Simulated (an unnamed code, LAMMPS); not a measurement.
**What do other settings change for liquid Cu37Al22Si42 (at. %) at 1600 K (79 atoms)?**

Density of this cell: 3.67 g/cm³. The cell holds 79 atoms: 29 Cu, 17 Al and 33 Si. Its edges and angles: a = 11.350 Å, b = 11.350 Å, c = 11.350 Å, α = 90.0°, β = 90.0°, γ = 90.0°. 79 atoms (29 Cu, 17 Al, 33 Si) placed at random at 4.03 g/cm³, melted at 2000 K for 10 ps at fixed volume with the MEAM Al-Si-Mg-Cu-Fe potential (Jelinek et al., Phys. Rev. B 85, 245102 (2012)). Snapshot at the end of a hold of 10 ps at 1600 K and zero pressure.

Geometry: as in the input.

Reference run: Kohn-Sham DFT, PBE, PAW (set soft_2), plane waves (unnamed code), cutoff 420 eV, Γ point, fermi-dirac smearing of 0.05 eV.

| Item | Value |
| --- | --- |
| r.m.s. force component | 0.7601 eV/Å |
| pressure | -5.282 GPa |
| spacing of highest filled and lowest empty level | 0.0535 eV |
| SCF cycles | 14 |
| time | 6.3 s on 8 threads of AMD EPYC 9R45, shared host |

Variants, in no order:
A. k-mesh 2×2×2
B. cutoff 250 eV
C. own harder PAW set (900 eV)

Q: Order the variants from the smallest to the largest r.m.s. change of the forces.

C, B, A.

| variant | Δ force, r.m.s. (meV/Å) | share of r.m.s. force (%) |
| --- | --- | --- |
| C. own harder PAW set (900 eV) | 1.84 | 0.242 |
| B. cutoff 250 eV | 59.5 | 7.83 |
| A. k-mesh 2×2×2 | 154 | 20.2 |

[Hosts, paths, dates, database ids (printed as entryN), source tags and the programs' standing remarks are cut or masked in the printed files.]
